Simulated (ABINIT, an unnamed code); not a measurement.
**AlAs (F-43m): bands and cutoff in G0W0 with ABINIT**

Wanted: a converged G0W0 gap of AlAs (F-43m), or an estimate of the limit.

Main program and level: ABINIT 10.8.3; PBE and many-body steps on it, plane waves.

## Step 1: The structure

It takes space group F-43m (No. 216, cubic). Conventional cell: a = 5.661 Å, b = 5.661 Å, c = 5.661 Å, α = 90.00°, β = 90.00°, γ = 90.00°. Nearest to Al lie 4 As at 2.45 Å. Nearest to As lie 4 Al at 2.45 Å. Farther neighbours are not listed.

As a file:

```cif
data_structure
_symmetry_space_group_name_H-M 'P 1'
_symmetry_Int_Tables_number 1
_cell_length_a 4.0028
_cell_length_b 4.0028
_cell_length_c 4.0028
_cell_angle_alpha 60.000
_cell_angle_beta 60.000
_cell_angle_gamma 60.000
_cell_volume 45.35
loop_
_atom_site_label
_atom_site_type_symbol
_atom_site_fract_x
_atom_site_fract_y
_atom_site_fract_z
_atom_site_occupancy
Al1 Al 0.00000 0.00000 0.00000 1
As2 As 0.25000 0.25000 0.25000 1
```

The cell and positions come from the Crystallography Open Database and are kept as given unless a step says otherwise.

## Step 2: Empty states on the mesh, 6×6×6 mesh, 424 bands

This step: ABINIT 10.8.3; DFT, PBE, plane waves, norm-conserving pseudopotentials.

The sums over transitions need many empty states on a uniform mesh; this step solves for them.

Input file run.abi:

```
acell 3*1.0 Angstrom
rprim 
  0.000000000000 2.830400000000 2.830400000000
  2.830400000000 0.000000000000 2.830400000000
  2.830400000000 2.830400000000 -0.000000000000
ntypat 2
znucl 13 33
natom 2
typat 1 2
xred 
  0.000000000000 0.000000000000 0.000000000000
  0.250000000000 0.250000000000 0.250000000000
pp_dirpath "pseudos"
pseudos "Al.upf, As.upf"
ecut 38
ngkpt 6 6 6
nshiftk 1
shiftk 0 0 0
kptopt 1
chksymbreak 0
irdden 1
istwfk *1
nband 424
prtvol 0
optdriver 6
gwr_task "HDIAGO"
paral_kgb 0
occopt 1
indata_prefix "in"
outdata_prefix "out"
tmpdata_prefix "tmp"
```

Started as:

```
> OMP_NUM_THREADS=1 mpirun -n 4 abinit run.abi > log
```

What it wrote:

```text
.Version 10.8.3 of ABINIT. v10.8.2 released Aug 2026.

 Symmetries : space group F-4 3 m (#216); Bravais cF (face-center cubic)
[... echo of the input left out ...]
== DATASET  1 ==================================================================
-   mpi_nproc: 4, omp_nthreads: 1 (-1 if OMP is not activated)

--- !DatasetInfo
iteration_state: {dtset: 1, }
dimensions: {natom: 2, nkpt: 16, mband: 424, nsppol: 1, nspinor: 1, nspden: 1, mpw: 3479, }
cutoff_energies: {ecut:  38.0, pawecutdg:  -1.0, }
[...]
Indirect band gap semiconductor
 Fundamental gap:     1.436 (eV)
   VBM:     3.572 (eV) at k: [ 0.0000E+00,  0.0000E+00,  0.0000E+00]
   CBM:     5.009 (eV) at k: [ 5.0000E-01,  5.0000E-01,  0.0000E+00]
 Direct gap:         2.045 (eV) at k: [ 0.0000E+00,  0.0000E+00,  0.0000E+00]

== END DATASET(S) ==============================================================
================================================================================

 -outvars: echo values of variables after computation  --------
           etotal      0.0000000000E+00
            nband         424
             nkpt          16
          spgroup         216
 [... the other variables as echoed above ...]

 Calculation completed.
```

It took 2.2 min on 4 MPI ranks of Arm Neoverse V1, shared host; peak memory 2.8 GiB.

Numbers from this step:

```yaml
gap: 1.436 eV
k_of_the_valence_top: 0, 0, 0
k_of_the_conduction_bottom: 0.5, 0.5, 0
least_direct_gap: 2.045 eV
k_points_computed: 16
lowest_point_of_the_top_converged_band_above_the_valence_top: 236.7813 eV
```

On this mesh the gap is 1.436 eV.

The density comes from a self-consistent run that is not shown.

## Step 3: Screening, 6×6×6 mesh, 59 bands, screening to 114.3 eV

The RPA dielectric matrix is built and inverted for each q.

This step: RPA screening on PBE, plane waves, norm-conserving pseudopotentials.

Edit run.abi of step 2 so:

```diff
@@ -20,10 +20,11 @@
 chksymbreak 0
-irdden 1
 istwfk *1
-nband 424
-prtvol 0
-optdriver 6
-gwr_task "HDIAGO"
-paral_kgb 0
 occopt 1
+irdwfk 1
+optdriver 3
+nband 59
+ecuteps 4.2
+inclvkb 2
+awtr 1
+symchi 1
 indata_prefix "in"
```

What it wrote:

```text
.Version 10.8.3 of ABINIT. v10.8.2 released Aug 2026.

 Symmetries : space group F-4 3 m (#216); Bravais cF (face-center cubic)
[... echo of the input left out ...]
== DATASET  1 ==================================================================
-   mpi_nproc: 4, omp_nthreads: 1 (-1 if OMP is not activated)

--- !DatasetInfo
iteration_state: {dtset: 1, }
dimensions: {natom: 2, nkpt: 16, mband: 59, nsppol: 1, nspinor: 1, nspden: 1, mpw: 3479, }
cutoff_energies: {ecut:  38.0, pawecutdg:  -1.0, }
electrons: {nelect:   1.80000000E+01, charge:   0.00000000E+00, occopt:   1.00000000E+00, tsmear:   1.00000000E-02, }

 SCREENING: Calculation of the susceptibility and dielectric matrices

 Based on a program developped by R.W. Godby, V. Olevano, G. Onida, and L. Reining.
 Incorporated in ABINIT by V. Olevano, G.-M. Rignanese, and M. Torrent.
.Using double precision arithmetic ; gwpc =  8

[... cell and pseudopotentials left out ...]
--------------------------------------------------------------------------------

 ==== K-mesh for the wavefunctions ====
 Number of points in the irreducible wedge :    16
[... list of points left out ...]
 Together with 24 symmetry operations and time-reversal symmetry
 yields   216 points in the full Brillouin Zone.

 ==== Q-mesh for the screening function ====
 Number of points in the irreducible wedge :    16
[... list of points left out ...]
 Together with 24 symmetry operations and time-reversal symmetry
 yields   216 points in the full Brillouin Zone.

 setmesh: FFT mesh size selected  =    27x   27x   27
          total number of points  =        19683

 vcoul_init : cutoff-mode = AUXILIARY_FUNCTION
 q-points for optical limit:   1
     1)      0.000010    0.000020    0.000030

- screening: taking advantage of time-reversal symmetry
- Maximum band index for partially occupied states nbvw = 9
- Remaining bands to be divided among processors   nbcw = 50
- Number of bands treated by each node ~12

 Number of electrons calculated from density =   18.0000; Expected =   18.0000
 average of density, n =  0.058817
 r_s =    1.5952
 omega_plasma =   23.3941 [eV]

 calculating chi0 at frequencies [eV] :
  1    0.000000E+00    0.000000E+00
  2    0.000000E+00    2.339413E+01

--------------------------------------------------------------------------------
  q-point number  1        q = ( 0.000000, 0.000000, 0.000000) [r.l.u.]
--------------------------------------------------------------------------------
[... chi0 elements left out ...]
 For q-point:  0.000010 0.000020 0.000030
  dielectric constant =  10.1169
  dielectric constant without local fields =  11.4884

  Average fulfillment of the sum rule on Im[epsilon] for q-point    1 :     48.20  [%]
[... wings left out ...]
  q-point number  2        q = ( 0.166667, 0.000000, 0.000000) [r.l.u.]
--------------------------------------------------------------------------------
[... chi0 elements left out ...]
  Average fulfillment of the sum rule on Im[epsilon] for q-point    2 :     59.68  [%]

 [... 14 further q-points ...]
```

Elapsed: 55 s, on 4 MPI ranks; peak memory 0.85 GiB.

This step gave:

```yaml
eps_infinity_with_local_fields_on_this_mesh_along_the_program_s_q_direction: 10.12
the_same_without_local_fields: 11.49
plasma_frequency: 23.39 eV
plane_waves_in_the_screening_matrix: 137
```

Local fields lower ε∞ by 12 %.

## Step 4: 59 bands, 114.3 eV

The self-energy is evaluated for the states that the input lists, and the levels follow from it, in one-shot runs by the linearised quasiparticle equation.

This step: G0W0 on PBE, plane waves, norm-conserving pseudopotentials.

Edit run.abi of step 3 so:

```diff
@@ -23,8 +23,17 @@
 irdwfk 1
-optdriver 3
+optdriver 4
 nband 59
+gwcalctyp 0
+ecutsigx 38
+symsigma 1
+nkptgw 2
+kptgw 
+  0.0000000000 0.0000000000 0.0000000000
+  0.5000000000 0.5000000000 0.0000000000
+bdgw 
+  7 13
+  8 11
 ecuteps 4.2
-inclvkb 2
-awtr 1
-symchi 1
+irdscr 1
+ppmodel 1
 indata_prefix "in"
```

What it wrote:

```text
.Version 10.8.3 of ABINIT. v10.8.2 released Aug 2026.

 Symmetries : space group F-4 3 m (#216); Bravais cF (face-center cubic)
[... echo of the input left out ...]
== DATASET  1 ==================================================================
-   mpi_nproc: 4, omp_nthreads: 1 (-1 if OMP is not activated)

--- !DatasetInfo
iteration_state: {dtset: 1, }
dimensions: {natom: 2, nkpt: 16, mband: 59, nsppol: 1, nspinor: 1, nspden: 1, mpw: 3479, }
cutoff_energies: {ecut:  38.0, pawecutdg:  -1.0, }
electrons: {nelect:   1.80000000E+01, charge:   0.00000000E+00, occopt:   1.00000000E+00, tsmear:   1.00000000E-02, }

 SIGMA: Calculation of the GW corrections

 Based on a program developped by R.W. Godby, V. Olevano, G. Onida, and L. Reining.
 Incorporated in ABINIT by V. Olevano, G.-M. Rignanese, and M. Torrent.
.Using double precision arithmetic ; gwpc =  8

[... cell and pseudopotentials left out ...]
--------------------------------------------------------------------------------

 ==== K-mesh for the wavefunctions ====
 Number of points in the irreducible wedge :    16
[... list of points left out ...]
 Together with 24 symmetry operations and time-reversal symmetry
 yields   216 points in the full Brillouin Zone.

 ==== Q-mesh for screening function ====
 Number of points in the irreducible wedge :    16
[... list of points left out ...]
 Together with 24 symmetry operations and time-reversal symmetry
 yields   216 points in the full Brillouin Zone.

 vcoul_init : cutoff-mode = AUXILIARY_FUNCTION
 q-points for optical limit:   1
     1)      0.000010    0.000020    0.000030
 setmesh: FFT mesh size selected  =    45x   45x   45
          total number of points  =        91125

 Number of electrons calculated from density =   18.0000; Expected =   18.0000
 average of density, n =  0.058817
 r_s =    1.5952
 omega_plasma =   23.3941 [eV]

 === KS Band Gaps ===
  >>>> For spin  1
   Minimum direct gap =   2.0450 [eV], located at k-point      :   0.0000  0.0000  0.0000
   Fundamental gap    =   1.4364 [eV], Top of valence bands at :   0.0000  0.0000  0.0000
                                       Bottom of conduction at :   0.5000  0.5000  0.0000
 SIGMA fundamental parameters:
 PLASMON POLE MODEL  1
 number of plane-waves for SigmaX                 3479
 number of plane-waves for SigmaC and W            137
 number of plane-waves for wavefunctions          3479
 number of bands                                    59
 number of independent spin polarizations            1
 number of spinorial components                      1
 number of k-points in IBZ                          16
 number of q-points in IBZ                          16
 number of symmetry operations                      24
 number of k-points in BZ                          216
 number of q-points in BZ                          216
 number of frequencies for dSigma/dE                 9
 frequency step for dSigma/dE [eV]                0.25
 number of omega for Sigma on real axis              0
 max omega for Sigma on real axis  [eV]           0.00
 zcut for avoiding poles [eV]                     0.10

 EPSILON^-1 parameters (SCR file):
 dimension of the eps^-1 matrix on file            137
 dimension of the eps^-1 matrix used               137
 number of plane-waves for wavefunctions          3479
 number of bands                                    59
 number of q-points in IBZ                          16
 number of frequencies                               2
 number of real frequencies                          1
 number of imag frequencies                          1

 matrix elements of self-energy operator (all in [eV])

 Perturbative Calculation

--- !SelfEnergy_ee
iteration_state: {dtset: 1, }
kpoint     : [   0.000,    0.000,    0.000, ]
spin       : 1
KS_gap     :    2.045
QP_gap     :    3.072
Delta_QP_KS:    1.027
data: !SigmaeeData |
     Band     E0 <VxcDFT>   SigX SigC(E0)      Z dSigC/dE  Sig(E)    E-E0       E
        7   3.572 -12.465 -15.110   1.532   0.783  -0.278 -13.337  -0.871   2.701
        8   3.572 -12.465 -15.110   1.532   0.783  -0.278 -13.337  -0.871   2.701
        9   3.572 -12.465 -15.110   1.532   0.783  -0.278 -13.337  -0.871   2.701
       10   5.617 -11.525  -7.852  -3.476   0.792  -0.262 -11.369   0.156   5.773
       11   7.866  -9.431  -4.948  -4.103   0.784  -0.275  -9.133   0.299   8.164
       12   7.866  -9.431  -4.948  -4.103   0.784  -0.275  -9.133   0.299   8.164
       13   7.866  -9.431  -4.948  -4.103   0.784  -0.275  -9.133   0.299   8.164

--- !SelfEnergy_ee
iteration_state: {dtset: 1, }
kpoint     : [   0.500,    0.500,    0.000, ]
spin       : 1
KS_gap     :    3.609
QP_gap     :    4.621
Delta_QP_KS:    1.012
data: !SigmaeeData |
     Band     E0 <VxcDFT>   SigX SigC(E0)      Z dSigC/dE  Sig(E)    E-E0       E
        8   1.400 -11.210 -14.560   2.123   0.768  -0.302 -12.153  -0.942   0.457
        9   1.400 -11.210 -14.560   2.123   0.768  -0.302 -12.153  -0.942   0.457
       10   5.009  -8.331  -4.737  -3.506   0.800  -0.250  -8.261   0.070   5.079
       11   5.873  -8.984  -5.211  -3.524   0.798  -0.254  -8.785   0.199   6.072

== END DATASET(S) ==============================================================
================================================================================

 -outvars: echo values of variables after computation  --------
           etotal      0.0000000000E+00
            nband          59
             nkpt          16
          spgroup         216
 [... the other variables as echoed above ...]

 Calculation completed.
```

Wall time 7.5 s (4 MPI ranks); peak memory 0.99 GiB.

Numbers from this step:

| Quantity | Value |
| --- | --- |
| G0W0 gap on the points computed | 2.378 eV |
| starting gap on the mesh | 1.436 eV |
| k of the valence top | 0, 0, 0 |
| k of the conduction bottom | 0.5, 0.5, 0 |
| Z at the valence top | 0.783 |
| Z at the conduction bottom | 0.8 |
| least direct G0W0 gap on the computed points | 3.072 eV |

The gap on the mesh goes from 1.44 eV to 2.38 eV, a correction of +0.94 eV.

## Step 5: Screening, 6×6×6 mesh, 175 bands, screening to 212.2 eV

This step: RPA screening on PBE, plane waves, norm-conserving pseudopotentials.

Edit run.abi of step 4 so:

```diff
@@ -23,17 +23,8 @@
 irdwfk 1
-optdriver 4
-nband 59
-gwcalctyp 0
-ecutsigx 38
-symsigma 1
-nkptgw 2
-kptgw 
-  0.0000000000 0.0000000000 0.0000000000
-  0.5000000000 0.5000000000 0.0000000000
-bdgw 
-  7 13
-  8 11
-ecuteps 4.2
-irdscr 1
-ppmodel 1
+optdriver 3
+nband 175
+ecuteps 7.8
+inclvkb 2
+awtr 1
+symchi 1
 indata_prefix "in"
```

What it wrote:

```text
.Version 10.8.3 of ABINIT. v10.8.2 released Aug 2026.

 Symmetries : space group F-4 3 m (#216); Bravais cF (face-center cubic)
[... echo of the input left out ...]
== DATASET  1 ==================================================================
-   mpi_nproc: 4, omp_nthreads: 1 (-1 if OMP is not activated)

--- !DatasetInfo
iteration_state: {dtset: 1, }
dimensions: {natom: 2, nkpt: 16, mband: 175, nsppol: 1, nspinor: 1, nspden: 1, mpw: 3479, }
cutoff_energies: {ecut:  38.0, pawecutdg:  -1.0, }
electrons: {nelect:   1.80000000E+01, charge:   0.00000000E+00, occopt:   1.00000000E+00, tsmear:   1.00000000E-02, }

 SCREENING: Calculation of the susceptibility and dielectric matrices

 Based on a program developped by R.W. Godby, V. Olevano, G. Onida, and L. Reining.
 Incorporated in ABINIT by V. Olevano, G.-M. Rignanese, and M. Torrent.
.Using double precision arithmetic ; gwpc =  8

[... cell and pseudopotentials left out ...]
--------------------------------------------------------------------------------

 ==== K-mesh for the wavefunctions ====
 Number of points in the irreducible wedge :    16
[... list of points left out ...]
 Together with 24 symmetry operations and time-reversal symmetry
 yields   216 points in the full Brillouin Zone.

 ==== Q-mesh for the screening function ====
 Number of points in the irreducible wedge :    16
[... list of points left out ...]
 Together with 24 symmetry operations and time-reversal symmetry
 yields   216 points in the full Brillouin Zone.

 setmesh: FFT mesh size selected  =    32x   32x   32
          total number of points  =        32768

 vcoul_init : cutoff-mode = AUXILIARY_FUNCTION
 q-points for optical limit:   1
     1)      0.000010    0.000020    0.000030

- screening: taking advantage of time-reversal symmetry
- Maximum band index for partially occupied states nbvw = 9
- Remaining bands to be divided among processors   nbcw = 166
- Number of bands treated by each node ~41

 Number of electrons calculated from density =   18.0000; Expected =   18.0000
 average of density, n =  0.058817
 r_s =    1.5952
 omega_plasma =   23.3941 [eV]

 calculating chi0 at frequencies [eV] :
  1    0.000000E+00    0.000000E+00
  2    0.000000E+00    2.339413E+01

--------------------------------------------------------------------------------
  q-point number  1        q = ( 0.000000, 0.000000, 0.000000) [r.l.u.]
--------------------------------------------------------------------------------
[... chi0 elements left out ...]
 For q-point:  0.000010 0.000020 0.000030
  dielectric constant =  10.1410
  dielectric constant without local fields =  11.5039

  Average fulfillment of the sum rule on Im[epsilon] for q-point    1 :     82.30  [%]
[... wings left out ...]
  q-point number  2        q = ( 0.166667, 0.000000, 0.000000) [r.l.u.]
--------------------------------------------------------------------------------
[... chi0 elements left out ...]
  Average fulfillment of the sum rule on Im[epsilon] for q-point    2 :     98.97  [%]

 [... 14 further q-points ...]
```

Wall time 5.3 min (4 MPI ranks); peak memory 2.3 GiB.

This step gave:

- ε∞ with local fields, on this mesh, along the program's q direction: 10.14
- the same without local fields: 11.50
- plasma frequency: 23.39 eV
- plane waves in the screening matrix: 331

(Part 1 of 2 ends here.)

[Paths, hosts, dates, memory and timing lines, banners, echoed tables and standing remarks are left out of the program output.]

[Logs are printed without paths, hosts, clocks, repeated set-up lines and the standing remarks that a program may print on its own settings, such as how far it seeks lower states.]

[Runs of the session that timed out or met a known fault of the program may be left out.]

[Hosts, paths, dates, database ids (printed as entryN), source tags and the programs' standing remarks are cut or masked in the printed files.]

[G0W0 gaps are taken among the corrected bands and points alone; a level outside them can change the order at an edge.]

[Where the unnamed code stands beside ABINIT at settings called matched, ABINIT's density can come from a denser mesh and the files from another edition; pairs whose starting gaps differed by over 0.03 eV were left out, so agreement reads better than it is.]
